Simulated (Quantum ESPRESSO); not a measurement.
# O K edges of CaTiO3, ZnGeO3 and Sr2YTaO6

How do the cations around the absorber shape the O K edge?

Each spectrum comes from a core-hole supercell calculation (Quantum ESPRESSO XSpectra, PBEsol, full core hole (charged cell), supercells with 5.0 to 5.8 Å between holes, Lorentzian half width 0.4 eV up to 4 eV, rising linearly to 1.75 eV at 25 eV (folded afterwards from narrower runs), without spin-orbit coupling). Logs are left out.

**1. The absorbers**

| crystal | absorber's surroundings | own zero (eV) | rising edge (eV) | first and strongest maxima up to 24 eV above its own zero, eV (height) |
| --- | --- | --- | --- | --- |
| CaTiO3 (perovskite at 1598 K, I4/mcm) | 2 Ti at 1.95 Å (bent, 170°, site symmetry m2m) | 526.6 | 527.3 | 1.3 eV (1.28), 4.8 eV (2.23), 13.8 eV (1.39) and 20.7 eV (0.84) |
| ZnGeO3 (R-3) | 1 Ge at 1.90 Å, 1 Ge at 1.96 Å, 1 Zn at 2.02 Å and 1 Zn at 2.34 Å (4-fold, site symmetry 1) | 526.9 | 528.9 | 3.4 eV (2.23), 4.4 eV (1.75) and 9.1 eV (2.27) |
| Sr2YTaO6 (I4/m) | 1 Ta at 1.99 Å and 1 Y at 2.23 Å (bent, 152°, site symmetry m) | 528.1 | 528.3 | 0.9 eV (1.45), 2.6 eV (1.38), 5.6 eV (1.82) and 10.4 eV (1.13) |

The rising edge is the photon energy at which the scaled intensity first reaches 0.6 (total-energy differences plus the lowest empty eigenvalue of the charged cell, less 8.9 eV, the free-atom term for the hole's spin); it carries a common error. In the free atom PBEsol prices this hole about 2 eV below PBE, which is itself good to a few eV.

**2. The spectra**

Energy from 526.6 eV, the lowest zero; each curve has a mean of 1 over its first 20 eV:

```csv
E (eV),CaTiO3,ZnGeO3,Sr2YTaO6
-2.00,0.07,0.06,0.05
-1.25,0.10,0.07,0.07
-0.50,0.15,0.09,0.09
0.25,0.36,0.12,0.12
1.00,0.98,0.20,0.22
1.75,1.08,0.36,0.66
2.50,0.71,0.76,1.43
3.25,1.06,1.80,0.90
4.00,1.48,1.82,1.37
4.75,2.22,1.74,1.26
5.50,1.48,1.26,1.31
6.25,0.82,0.94,1.52
7.00,0.70,1.22,1.82
7.75,0.80,1.48,1.48
8.50,0.84,1.94,1.39
9.25,0.96,2.27,1.37
10.00,1.02,2.06,1.21
10.75,1.01,1.59,1.09
11.50,1.02,1.13,1.11
12.25,1.15,0.79,1.11
13.00,1.32,0.63,0.96
13.75,1.39,0.61,0.79
14.50,1.24,0.57,0.70
15.25,0.96,0.52,0.65
16.00,0.76,0.48,0.64
16.75,0.68,0.47,0.63
17.50,0.68,0.48,0.62
18.25,0.68,0.47,0.61
19.00,0.72,0.47,0.58
19.75,0.79,0.48,0.56
20.50,0.84,0.47,0.57
21.25,0.83,0.48,0.59
22.00,0.77,0.49,0.63
22.75,0.71,0.50,0.68
23.50,0.65,0.52,0.73
24.25,0.58,0.56,0.76
25.00,0.53,0.62,0.79
25.75,0.51,0.70,0.82
26.50,0.52,0.78,0.84
27.25,0.54,0.84,0.85
28.00,0.56,0.84,0.83
28.75,0.59,0.81,0.78
29.50,0.62,0.77,0.73
30.25,0.63,0.74,0.68
31.00,0.65,0.71,0.67
31.75,0.66,0.69,0.67
```

**3. Reading**

After the best relative shift (up to 4 eV allowed) the most alike pair, Sr2YTaO6 (I4/m) and ZnGeO3 (R-3), differs by 36 % r.m.s., the least alike, ZnGeO3 (R-3) and CaTiO3 (perovskite at 1598 K, I4/mcm), by 49 %. Between 0 and 20 eV on the axis shown, these two part most near 9.2 eV, where ZnGeO3 (R-3) is higher by 1.3. The rising edges span 1.6 eV, lowest for CaTiO3 (perovskite at 1598 K, I4/mcm). For CaTiO3 (perovskite at 1598 K, I4/mcm): a K edge sees empty p states; the first features are O p mixed into the empty d states of the Ti neighbours, and the broad ones above probably into the cations' higher empty bands. For ZnGeO3 (R-3): a K edge sees empty p states on the absorber. For Sr2YTaO6 (I4/m): a K edge sees empty p states; the first features are O p mixed into the empty d states of the Ta and Y neighbours, and the broad ones above probably into the cations' higher empty bands.

 Lifetime broadening is put in by hand, and intensities beyond about 20 eV depend on it. All cells keep the holes under 6.5 Å apart, so shapes are probably not fully converged. CaTiO3 (perovskite at 1598 K, I4/mcm) and Sr2YTaO6 (I4/m) have several inequivalent sites of the absorber; only the listed one is shown, while a measurement adds them all. The structures are entries of the Crystallography Open Database and the Materials Project (computed), used as given.

Wall times in the study that this comes from, which may hold more runs than are used here (PBEsol, 10 atoms), on shared hosts:

| program | run | formula | k-mesh | cutoff | core hole | hardware | runs | wall time |
| --- | --- | --- | --- | --- | --- | --- | --- | --- |
| Quantum ESPRESSO's pw.x | SCF | Sr2YTaO6 | 4×4×4 to 7×7×7 | 50 Ry to 75 Ry | various | 4 MPI ranks of Intel Xeon 6975P-C (Granite Rapids) | 5 | 35 s to 4.1 min each |
| Quantum ESPRESSO's ld1.x | pseudopotential | Sr2YTaO6 | – | – | FCH | 1 thread of Intel Xeon 6975P-C (Granite Rapids) | 1 | 0.78 s |
| Quantum ESPRESSO's xspectra.x | absorption spectrum | Sr2YTaO6 | 5×5×5 | 50 Ry | FCH | 4 MPI ranks of Intel Xeon 6975P-C (Granite Rapids) | 1 | 2.6 min |
| Quantum ESPRESSO's pw.x | SCF | ZnGeO3 | 5×5×5 to 7×7×7 | 50 Ry to 75 Ry | various | 4 MPI ranks of Intel Xeon Platinum 8488C (Sapphire Rapids) | 5 | 36 s to 3.4 min each |
| Quantum ESPRESSO's ld1.x | pseudopotential | ZnGeO3 | – | – | FCH | 1 thread of Intel Xeon Platinum 8488C (Sapphire Rapids) | 1 | 0.77 s |
| Quantum ESPRESSO's xspectra.x | absorption spectrum | ZnGeO3 | 6×6×6 | 50 Ry | FCH | 4 MPI ranks of Intel Xeon Platinum 8488C (Sapphire Rapids) | 1 | 3.4 min |
| Quantum ESPRESSO's pw.x | SCF | CaTiO3 | 5×5×5 to 7×7×7 | 52 Ry | various | 4 MPI ranks of AMD EPYC 9R45 (Zen 5) | 4 | 44 s to 2.8 min each |
| Quantum ESPRESSO's ld1.x | pseudopotential | CaTiO3 | – | – | FCH | 1 thread of AMD EPYC 9R45 (Zen 5) | 1 | 0.71 s |
| Quantum ESPRESSO's xspectra.x | absorption spectrum | CaTiO3 | 6×6×6 | 52 Ry | FCH | 4 MPI ranks of AMD EPYC 9R45 (Zen 5) | 1 | 94 s |

Each time is that of one step. Some steps read the files of earlier runs, which need not all be listed here.

[Logs are printed without paths, hosts, clocks, repeated set-up lines and the standing remarks that a program may print on its own settings, such as how far it seeks lower states.]

[Hosts, paths, dates, database ids (printed as entryN), source tags and the programs' standing remarks are cut or masked in the printed files.]

[This study's Quantum ESPRESSO runs used version 7.5.]
